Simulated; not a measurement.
# ZrIr (Pm-3m): Grüneisen parameters

Does ZrIr (Pm-3m) expand much on heating, by its phonons?

Method: DFT PBEsol, scalar-relativistic, plane waves, PAW; PAW set soft_1.

## Step 1: Starting point

It takes space group Pm-3m (No. 221, cubic). The conventional cell has a = 3.267 Å, b = 3.267 Å, c = 3.267 Å, α = 90.00°, β = 90.00°, γ = 90.00°. Nearest to Zr lie 8 Ir at 2.83 Å. Ir has 8 Zr at 2.83 Å nearest. Farther neighbours are not listed.

## Step 2: Response at finite wavevector

The cell comes from relaxations at this level that are not shown. Stability and thermal properties need the whole zone. Linear response on a 4×4×4 q mesh gives force constants as far as a supercell of that size would.

File input.yaml:

```yaml
crystal:
  lattice:
    - [3.2669493626, 0.0, 0.0]
    - [0.0, 3.2669493626, 0.0]
    - [0.0, 0.0, 3.2669493626]
  atoms:
    - { symbol: Zr, position: [0.5, 0.5, 0.5] }
    - { symbol: Ir, position: [0.0, 0.0, 0.0] }
kpoints:
  mp_grid: { grid: [12, 12, 12] }
hamiltonian:
  xc: pbesol
  pseudopotentials: { kind: paw, paw: { folder: soft_1 }, xc_functional: pbe }
scf:
  occupations: { method: methfessel_paxton, width: 0.2 }
output:
  eigenvalues: true
phonons:
  method: dfpt
  qmesh: [4, 4, 4]
  temperatures: { t_max: 1000, t_step: 50 }
  qpath:
    path:
      - [[0.0, 0.0, 0.0], [0.0, 0.5, 0.0], [0.5, 0.5, 0.0], [0.0, 0.0, 0.0], [0.5, 0.5, 0.5], [0.0, 0.5, 0.0]]
      - [[0.5, 0.5, 0.5], [0.5, 0.5, 0.0]]
    npoints: 10
```

Run with:

```sh
$ dft run input.yaml --threads 4 --pin off --max-ram 10240MiB --backend cpu --events-out ev --progress --plain --runs-dir out
```

Numbers of over 12 decimals in the logs are rounded to 6 here.

What it wrote:

```text
Engine: dft, aarch64-unknown-linux-gnu
Pseudopotentials: kind: paw
Pseudopotential: Zr, paw, valence charge 12, recommended cutoff 420 eV (normal), soft_1/Zr.paw
Pseudopotential: Ir, paw, valence charge 17, recommended cutoff 420 eV (normal), soft_1/Ir.paw
Functional definition: PBEsol
  exchange = pbesol_x
  correlation = pbesol_c
Crystal: 2 atoms, lattice volume = 34.868 Å³
Basis set: ecut = 420 eV, 691 PW (Γ), exchange–correlation on 48×48×48 points (8 copies of the dense FFT grid, shifted against one another)
Bands: 19, of which v1, the nominal top of the filled ones, is band 15 counted from 1 (14 counted from 0)
Symmetry: 48 space group operations
k-points: 84 of 1728
Non-local potential: Zr, projectors of the file, l = 0: 3, l = 1: 2, l = 2: 2, l = 3: 1
Non-local potential: Ir, projectors of the file, l = 0: 3, l = 1: 2, l = 2: 2, l = 3: 1
PAW form: soft (Blöchl's): semilocal exchange-correlation on the pseudo side does not see the compensation charge
PAW frozen core: Zr, regenerated for the run's functional, and the local potential with it (the file was generated under x = pbe(κ = 0.804, μ = 0.219515), c = pbe(β = 0.066725))
PAW frozen core: Ir, regenerated for the run's functional, and the local potential with it (the file was generated under x = pbe(κ = 0.804, μ = 0.219515), c = pbe(β = 0.066725))
PAW one-centre angular grid: Zr, 590 points (default); XC on 64 Gauss nodes
PAW one-centre angular grid: Ir, 590 points (default); XC on 64 Gauss nodes
Initial density: superposition of atomic densities (chi_scale 0.1, normalization cell, long waves kept (reshape's long-wave potential 0.00 eV rms))
Initial wavefunctions: pseudopotential atomic-orbital guess
Functional: x = pbesol(κ = 0.804, μ = 0.123457), c = pbesol(β = 0.046)
SCF iter   1: F=—  HF=-15931.801079 eV  |F-HF|=—  |Δ(HF+E_count)|=         —  Δρ=1.30e-1  dr2=9.92e0  ethr=3.10e-3  ⟨swp⟩=4.2  Hψ=6246  notcnv=0
preconditioner: auto → none  [metal: Δε(μ)=0.001 eV  Ē_g=5.417 eV  σ=0.200 eV  W_gap=0.00  n_scr=6 (ndim 8)  ℏωp=22.7 eV  f_vac=0.000  D(μ)=3.00/eV (n_scr^D=32)  sad-step TF]
SCF iter   2: F=—  HF=-15931.172421 eV  |F-HF|=—  |Δ(HF+E_count)|=   6.29e-1  S|Δr|=    0.00e0  Δρ=8.49e-2  dr2=4.65e0  ethr=3.10e-3  ⟨swp⟩=2.0  Hψ=2532  notcnv=0  defer=2
SCF iter   3: F=—  HF=-15930.659817 eV  |F-HF|=—  |Δ(HF+E_count)|=   5.13e-1  S|Δr|=    0.00e0  Δρ=1.91e-2  dr2=2.50e-1  ethr=3.10e-3  ⟨swp⟩=2.0  Hψ=2488  notcnv=0  defer=2
SCF iter   4: F=—  HF=-15930.627108 eV  |F-HF|=—  |Δ(HF+E_count)|=   3.27e-2  S|Δr|=    0.00e0  Δρ=2.16e-3  dr2=3.05e-3  ethr=8.62e-4  ⟨swp⟩=1.0  Hψ=2255  notcnv=0  defer=2
SCF iter   5: F=—  HF=-15930.626626 eV  |F-HF|=—  |Δ(HF+E_count)|=   4.81e-4  S|Δr|=    0.00e0  Δρ=3.44e-4  dr2=2.67e-5  ethr=1.05e-5  ⟨swp⟩=2.2  Hψ=2452  notcnv=0  defer=2
SCF iter   6: F=—  HF=-15930.626622 eV  |F-HF|=—  |Δ(HF+E_count)|=   4.56e-6  S|Δr|=    0.00e0  Δρ=4.84e-5  dr2=4.46e-7  ethr=9.22e-8  ⟨swp⟩=2.0  Hψ=2730  notcnv=0  defer=2
SCF iter   7: F=—  HF=-15930.626617 eV  |F-HF|=—  |Δ(HF+E_count)|=   4.66e-6  S|Δr|=    0.00e0  Δρ=7.54e-6  dr2=8.43e-9  ethr=1.54e-9  ⟨swp⟩=2.0  Hψ=2844  notcnv=0  defer=2
SCF iter   8: F=—  HF=-15930.626617 eV  |F-HF|=—  |Δ(HF+E_count)|=  6.84e-10  S|Δr|=    0.00e0  Δρ=1.29e-6  dr2=5.91e-10  ethr=2.91e-11  ⟨swp⟩=2.2  Hψ=2255  notcnv=0  defer=2
SCF iter   9: F=—  HF=-15930.626617 eV  |F-HF|=—  |Δ(HF+E_count)|=  6.00e-11  S|Δr|=    0.00e0  Δρ=1.39e-7  dr2=1.09e-11  ethr=2.04e-12  ⟨swp⟩=2.6  Hψ=2684  notcnv=0  defer=2
SCF iter  10: F=-15930.626617 eV  HF=-15930.626617 eV  |F-HF|=5.46e-12  |Δ(HF+E_count)|=  5.46e-12  S|Δr|=    0.00e0  Δρ=8.09e-9  dr2=3.13e-14  ethr=1.00e-12  ⟨swp⟩=5.1  Hψ=5869  notcnv=0
SCF 1 converged in 10 iterations: F = -15930.626617 eV  dr2 = 3.13e-14
  greatest PAW one-centre occupation: 1.000 electrons in one spin orbital (limit 2), on the Ir atom at site 1 (counted from 0), in its partial waves of l = 0
phonons: the bands overlap, so this run is a metal and interpolates without the dipole-dipole term. If the crystal is really an insulator or semiconductor, its LO-TO splitting is missing
NSCF: frozen V_eff on 84 k-points
NSCF: frozen V_eff on 196 k-points
DFPT response loops at q = (0, 0, 0) (fractional): preconditioner auto → Kerker (q_TF=auto, 2.646 Å⁻¹) (partly filled bands, converged f_vac=0.000); β = 1.00, the filter's whole step (`scf.mixing.beta` (0.50) is not read by the response loops under this deck's `scf.mixing.preconditioner`; to damp them name `kerker` or `kerker_dos`, under which they read `scf.mixing.beta`, and type it under 1.00, their step now; both keys bind the ground state too); Broyden in place of MSR1
NSCF: frozen V_eff on 1176 k-points
DFPT response loops at q = (0, 0, 0.25) (fractional): mixed as the last ones told, above
NSCF: frozen V_eff on 686 k-points
DFPT response loops at q = (0, 0, -0.5) (fractional): mixed as the last ones told, above
NSCF: frozen V_eff on 2016 k-points
DFPT response loops at q = (0, 0.25, 0.25) (fractional): mixed as the last ones told, above
NSCF: frozen V_eff on 1176 k-points
DFPT response loops at q = (0, 0.25, -0.5) (fractional): mixed as the last ones told, above
NSCF: frozen V_eff on 686 k-points
DFPT response loops at q = (0, -0.5, -0.5) (fractional): mixed as the last ones told, above
NSCF: frozen V_eff on 1872 k-points
DFPT response loops at q = (0.25, 0.25, 0.25) (fractional): mixed as the last ones told, above
NSCF: frozen V_eff on 2016 k-points
DFPT response loops at q = (0.25, 0.25, -0.5) (fractional): mixed as the last ones told, above
NSCF: frozen V_eff on 1176 k-points
DFPT response loops at q = (0.25, -0.5, -0.5) (fractional): mixed as the last ones told, above
NSCF: frozen V_eff on 392 k-points
DFPT response loops at q = (-0.5, -0.5, -0.5) (fractional): mixed as the last ones told, above
SCF converged after 10 iterations
Stability not checked: this state was not tested for a lower state beside it, because cold or Methfessel-Paxton smearing, or corrected tetrahedra, fill the levels in a way that the test cannot read (fill_not_monotonic; see scf.lower_state_search)
Free energy (F): -15930.626617 eV
Harris-Foulkes:  -15930.626617 eV  (|F-HF|=5.46e-12)
Internal energy: -15930.624842 eV  (E = F + TS)
E sigma→0 (E₀):  -15930.626173 eV
Entropy (-TS):   -0.001775 eV (-0.888 meV/atom)
Fermi energy:    19.971467 eV
Step filling:    the computed levels leave a gap of 0.0005 eV = 0.0 smearing widths at the electron count; against every level under it full and every level over it empty, smearing changes F+E_penalty+E_count by -0.499 meV and its σ→0 estimate by -0.055 meV
--- Per-component energies (eV) ---
  E_band       = -207.595171
  E_kinetic    = 858.956768
  E_local      = -1897.021723  (includes V_loc(G=0)·N_el)
  E_nonlocal   = 269.477417
  E_hartree    = 690.148834
  E_xc         = -383.864806
  E_vxc        = -440.287683  (∫ρ·V_xc dr)
  E_paw        = -12040.156601  (= ΣΔE_a)
  E_vpaw       = -379.017957  (= ΣTr[D̂ρ^β])
  E_aug_tail   = 0.000333  (compensation charges beyond the density's cutoff)
  E_ewald      = -3428.596134
  E_core_change = 0.431069  (= ΣΔE_core)
  E_smearing   = -0.001775  (= −TS)
  E_closure    = 0.000000  (closes the sum)
  Σ components = -15930.626617   (vs F -15930.626617, Δ=0.00e0)
--- Band table (eV; the first three rows and the last of 84) ---
  k-point 0: bands = [... 11 lower, 17.4528, 17.4528, 17.4528, 21.3297, 21.3297, 24.4620, 24.4620, 24.4620]
  k-point 1: bands = [... 11 lower, 17.4361, 17.4361, 17.4925, 21.1572, 21.3889, 23.8913, 23.8913, 24.3620]
  k-point 2: bands = [... 11 lower, 17.3960, 17.3960, 17.6057, 20.6860, 21.5155, 22.8779, 22.8779, 24.0887]
  k-point 83: bands = [... 11 lower, 17.3712, 17.3712, 17.3712, 19.3325, 19.3325, 22.8807, 24.7595, 24.7595]
--- Phonons (Γ-DFPT): 2 representative perturbations + reference (Σ response iterations 6) ---
  ASR residual: 3.924e-5 → 0.000e0 eV/Å²; symmetrization residual: 2.809e-5 eV/Å²
  ASR residual per site (eV/Å²): 3.92e-5 7.52e-6
  Γ frequencies (cm⁻¹): 0.00 0.00 0.00 159.26 159.26 159.26
--- Phonons (arbitrary-q DFPT): 10 irreducible q on the 4×4×4 mesh ---
  q = [0.0000, 0.0000, 0.0000] (star 1, of the zone-centre solve; hermiticity 9.74e-6, symmetrization 7.65e-13): -0.00 0.00 0.00 159.26 159.26 159.26
  q = [0.0000, 0.0000, 0.2500] (star 6, 4 solved perturbations in 1848 linear systems a pass and spin channel, the states on 588 of 1728 k-point pairs; hermiticity 4.85e-6, symmetrization 1.36e-13): 48.53 48.53 72.56 147.08 147.08 168.39
  q = [0.0000, 0.0000, -0.5000] (star 3, 4 solved perturbations in 1078 linear systems a pass and spin channel, the states on 343 of 1728 k-point pairs; hermiticity 5.09e-14, symmetrization 1.59e-13): 61.14 61.14 93.02 122.70 122.70 229.38
  q = [0.0000, 0.2500, 0.2500] (star 12, 4 solved perturbations in 3108 linear systems a pass and spin channel, the states on 1008 of 1728 k-point pairs; hermiticity 3.50e-6, symmetrization 2.63e-13): -22.09 49.60 55.77 137.22 165.67 175.07
  q = [0.0000, 0.2500, -0.5000] (star 12, 6 solved perturbations on 588 of 1728 k-point pairs; hermiticity 1.62e-6, symmetrization 1.57e-14): -41.97 42.63 48.47 132.38 165.31 217.60
  q = [0.0000, -0.5000, -0.5000] (star 3, 4 solved perturbations in 1078 linear systems a pass and spin channel, the states on 343 of 1728 k-point pairs; hermiticity 2.75e-6, symmetrization 5.34e-14): -37.34 -37.34 -30.96 139.82 205.29 205.29
  q = [0.2500, 0.2500, 0.2500] (star 8, 2 solved perturbations on 936 of 1728 k-point pairs; hermiticity 4.46e-7, symmetrization 7.32e-13): -65.86 -34.96 -34.96 161.70 167.21 167.21
  q = [0.2500, 0.2500, -0.5000] (star 12, 4 solved perturbations in 3108 linear systems a pass and spin channel, the states on 1008 of 1728 k-point pairs; hermiticity 2.67e-6, symmetrization 2.03e-13): -50.35 26.10 50.87 158.27 162.26 208.96
  q = [0.2500, -0.5000, -0.5000] (star 6, 4 solved perturbations in 1848 linear systems a pass and spin channel, the states on 588 of 1728 k-point pairs; hermiticity 2.71e-6, symmetrization 3.85e-14): -44.61 42.29 42.29 164.71 202.21 202.21
  q = [-0.5000, -0.5000, -0.5000] (star 1, 2 solved perturbations on 196 of 1728 k-point pairs; hermiticity 1.11e-13, symmetrization 7.13e-13): 45.93 45.93 45.93 202.53 202.53 202.53
  sum rule: each row above includes the acoustic sum rule's correction from the zone centre's row sums; it moved no ω² by more than (0.34 cm⁻¹)²
  mesh force constants: q→R imaginary residual 2.47e-18; ASR residual 3.924e-5 → 0.000e0 eV/Å²; symmetrization residual 5.329e-15 eV/Å²
  interpolated dispersion: 62 rows × 6 modes
  density of states and harmonic sums: on the 20×20×20 q-mesh, interpolated from the force constants of a 4×4×4 supercell (no non-analytic term)
  largest difference from the sums on the solved wave vectors: F 8.33e-2 eV, S 9.69e-5 and C_V 1.76e-5 eV/K
  zero-point energy: 0.036462 eV/cell   skipped modes (ω ≤ 0): 300, of them read as no rigid motion or as one in doubt: 297 (1.060e0 modes/cell left out, lowest -65.91 cm⁻¹)   left out of the sums: 1.77e-1 of the cell's modes: C_V's classical limit lies that fraction below 3 k_B per atom; for a crystal, a wire or a layer, F and S can be off by more, and a phonons.interpolated_qmesh denser along its periods is the remedy for the sampling
```

The job ended after 4.1 min (4 threads of Arm Neoverse V2, shared host; peak memory 1.7 GiB; 16 min of CPU time).

In the SCF lines HF is the Harris–Foulkes energy and dr2 the Hartree energy of the density residual, in eV; the loop may stop once dr2 is under the threshold and the program's other checks hold. Hψ counts applications of the Hamiltonian.

Numbers from this step:

```yaml
volume_per_atom: 17.43 Å³
gap_on_the_k_mesh: 0 eV
sum_rule_residual_before_enforcement: 3.92e-5 eV/Å²
lowest_frequency_on_the_path: -65.86 cm⁻¹
point_group: m-3m
highest_frequency_on_the_path_or_at_a_solved_wavevector: 229.4 cm⁻¹
highest_optical_mode_at_the_zone_centre_no_lo_to_term: 159.3 cm⁻¹
lowest_optical_zone_centre_mode: 159.3 cm⁻¹
lowest_mode_on_the_q_mesh_acoustic_modes_at_gamma_apart: -65.86 cm⁻¹
```

Frequencies (cm⁻¹) solved at each irreducible wavevector; negative means imaginary. Frequencies by wavevector, by row:

```
q in reciprocal lattice units  star  mode 1  mode 2  mode 3  mode 4  mode 5  mode 6
                        0 0 0     1       0       0       0   159.3   159.3   159.3
                     0 0 0.25     6    48.5    48.5    72.6   147.1   147.1   168.4
                     0 0 -0.5     3    61.1    61.1      93   122.7   122.7   229.4
                  0 0.25 0.25    12   -22.1    49.6    55.8   137.2   165.7   175.1
                  0 0.25 -0.5    12     -42    42.6    48.5   132.4   165.3   217.6
                  0 -0.5 -0.5     3   -37.3   -37.3     -31   139.8   205.3   205.3
               0.25 0.25 0.25     8   -65.9     -35     -35   161.7   167.2   167.2
               0.25 0.25 -0.5    12   -50.4    26.1    50.9   158.3   162.3     209
               0.25 -0.5 -0.5     6   -44.6    42.3    42.3   164.7   202.2   202.2
               -0.5 -0.5 -0.5     1    45.9    45.9    45.9   202.5   202.5   202.5
```

Symmetry leaves 10 wavevectors to solve. The lowest mode among them, the acoustic zeros apart, lies at q = (0.25, 0.25, 0.25) and is imaginary, 65.9i cm⁻¹, so the energy falls along it.

## Step 3: Relaxing at another volume, volume ratio 0.97

The volume is scaled by 0.97 and held; symmetry leaves nothing to relax, so this is a single point. The modes can then be followed against volume.

input.yaml, the sections that differ from step 2:

```yaml
crystal:
  lattice:
    - [3.2339476178, 0.0, 0.0]
    - [0.0, 3.2339476178, 0.0]
    - [0.0, 0.0, 3.2339476178]
  atoms:
    - { symbol: Zr, position: [0.5, 0.5, 0.5] }
    - { symbol: Ir, position: [0.0, 0.0, 0.0] }
output:
  forces: true
  stress: true
  eigenvalues: true
# kpoints, hamiltonian, scf: as in step 2
# phonons: removed
```

What it wrote:

```text
[...]
Crystal: 2 atoms, lattice volume = 33.822 Å³
Basis set: ecut = 420 eV, 691 PW (Γ), exchange–correlation on 48×48×48 points (8 copies of the dense FFT grid, shifted against one another)
Bands: 19, of which v1, the nominal top of the filled ones, is band 15 counted from 1 (14 counted from 0)
Symmetry: 48 space group operations
[...]
k-points: 84 of 1728
[...]
--- Band table (eV; the first three rows and the last of 84) ---
  k-point 0: bands = [... 11 lower, 18.0827, 18.0827, 18.0827, 22.0961, 22.0961, 25.3641, 25.3641, 25.3641]
  k-point 1: bands = [... 11 lower, 18.0658, 18.0658, 18.1241, 21.9125, 22.1596, 24.7605, 24.7605, 25.2575]
  k-point 2: bands = [... 11 lower, 18.0256, 18.0256, 18.2419, 21.4130, 22.2989, 23.6995, 23.6995, 24.9667]
  k-point 83: bands = [... 11 lower, 17.9906, 17.9906, 17.9906, 20.0535, 20.0535, 23.7543, 25.6667, 25.6667]
[key lines of the parts left out:]
SCF converged after 7 iterations
Free energy (F): -15930.605123 eV
Fermi energy:    20.712310 eV
P = ⅓ Tr σ = 6.7551 GPa (67.551 kbar)
```

The job ended after 0.84 s (4 threads; peak memory 0.35 GiB; 2.7 s of CPU time).

This step gave:

| Item | Value |
| --- | --- |
| pressure | 6.755 GPa |
| volume per atom | 16.91 Å³ |

The run ends at a pressure of 6.76 GPa.

## Step 4: Phonons at the other volume, volume ratio 0.97

The phonons are repeated at this volume on the same k and q meshes.

Changes to input.yaml since step 3:

```diff
@@ -16,4 +16,11 @@
 output:
-  forces: true
-  stress: true
   eigenvalues: true
+phonons:
+  method: dfpt
+  qmesh: [4, 4, 4]
+  temperatures: { t_max: 1000, t_step: 50 }
+  qpath:
+    path:
+      - [[0.0, 0.0, 0.0], [0.0, 0.5, 0.0], [0.5, 0.5, 0.0], [0.0, 0.0, 0.0], [0.5, 0.5, 0.5], [0.0, 0.5, 0.0]]
+      - [[0.5, 0.5, 0.5], [0.5, 0.5, 0.0]]
+    npoints: 10
```

What it wrote:

```text
[...]
Crystal: 2 atoms, lattice volume = 33.822 Å³
Basis set: ecut = 420 eV, 691 PW (Γ), exchange–correlation on 48×48×48 points (8 copies of the dense FFT grid, shifted against one another)
Bands: 19, of which v1, the nominal top of the filled ones, is band 15 counted from 1 (14 counted from 0)
Symmetry: 48 space group operations
k-points: 84 of 1728
[...]
SCF iter   1: F=—  HF=-15931.787707 eV  |F-HF|=—  |Δ(HF+E_count)|=         —  Δρ=1.32e-1  dr2=9.73e0  ethr=3.10e-3  ⟨swp⟩=4.2  Hψ=6266  notcnv=0
[...]
SCF iter  10: F=-15930.605123 eV  HF=-15930.605123 eV  |F-HF|=0.00e0  |Δ(HF+E_count)|=  1.82e-12  S|Δr|=    0.00e0  Δρ=1.30e-8  dr2=8.72e-14  ethr=1.00e-12  ⟨swp⟩=5.1  Hψ=5883  notcnv=0
SCF 1 converged in 10 iterations: F = -15930.605123 eV  dr2 = 8.72e-14
[...]
NSCF: frozen V_eff on 84 k-points
[...]
SCF converged after 10 iterations
[...]
Free energy (F): -15930.605123 eV
[...]
Internal energy: -15930.604395 eV  (E = F + TS)
E sigma→0 (E₀):  -15930.604941 eV
Entropy (-TS):   -0.000728 eV (-0.364 meV/atom)
Fermi energy:    20.712275 eV
[...]
--- Band table (eV; the first three rows and the last of 84) ---
  k-point 0: bands = [... 11 lower, 18.0827, 18.0827, 18.0827, 22.0961, 22.0961, 25.3640, 25.3640, 25.3640]
  k-point 1: bands = [... 11 lower, 18.0658, 18.0658, 18.1241, 21.9125, 22.1596, 24.7604, 24.7604, 25.2575]
  k-point 2: bands = [... 11 lower, 18.0255, 18.0255, 18.2418, 21.4129, 22.2989, 23.6994, 23.6994, 24.9666]
  k-point 83: bands = [... 11 lower, 17.9906, 17.9906, 17.9906, 20.0535, 20.0535, 23.7543, 25.6666, 25.6666]
[...]
ASR residual: 3.412e-5 → 0.000e0 eV/Å²; symmetrization residual: 3.213e-5 eV/Å²
  ASR residual per site (eV/Å²): 3.41e-5 6.21e-6
  Γ frequencies (cm⁻¹): 0.00 0.00 0.00 172.93 172.93 172.93
--- Phonons (arbitrary-q DFPT): 10 irreducible q on the 4×4×4 mesh ---
[...]
interpolated dispersion: 62 rows × 6 modes
[...]
```

It took 4 min on 4 threads; peak memory 1.7 GiB.

This step gave:

```
sum-rule residual before enforcement                    : 3.41e-5 eV/Å²
lowest frequency on the path                            : -69.67 cm⁻¹
highest frequency on the path or at a solved wavevector : 239.9 cm⁻¹
highest optical mode at the zone centre (no LO-TO term) : 172.9 cm⁻¹
lowest optical zone-centre mode                         : 172.9 cm⁻¹
lowest mode on the q mesh (acoustic modes at Γ apart)   : -69.67 cm⁻¹
```

Frequencies (cm⁻¹) solved at each irreducible wavevector; negative means imaginary. Frequencies by wavevector, by row:

```
q in reciprocal lattice units  star  mode 1  mode 2  mode 3  mode 4  mode 5  mode 6
                        0 0 0     1       0       0       0   172.9   172.9   172.9
                     0 0 0.25     6    52.4    52.4    79.4   159.2   159.2   179.7
                     0 0 -0.5     3    70.6    70.6    99.3   131.9   131.9   239.9
                  0 0.25 0.25    12   -22.6    60.8    62.4     149   176.2   190.3
                  0 0.25 -0.5    12   -35.9    43.1    60.3   142.5   179.2   230.4
                  0 -0.5 -0.5     3   -38.6   -38.6    24.2   150.8   220.2   220.2
               0.25 0.25 0.25     8   -69.7   -30.6   -30.6   172.8   179.3   179.3
               0.25 0.25 -0.5    12   -44.9    46.5    54.7   168.7   176.3   221.5
               0.25 -0.5 -0.5     6   -25.6    51.7    51.7   176.4   215.4   215.4
               -0.5 -0.5 -0.5     1    61.5    61.5    61.5   213.4   213.4   213.4
```

The highest optical mode at the zone centre (no LO-TO term) is 172.9 cm⁻¹, +13.7 cm⁻¹ against the base run.

(Continued in part 2 of 2.)

[Logs are printed without paths, hosts, clocks, repeated set-up lines and the standing remarks that a program may print on its own settings, such as how far it seeks lower states.]

[Hosts, paths, dates, database ids (printed as entryN), source tags and the programs' standing remarks are cut or masked in the printed files.]
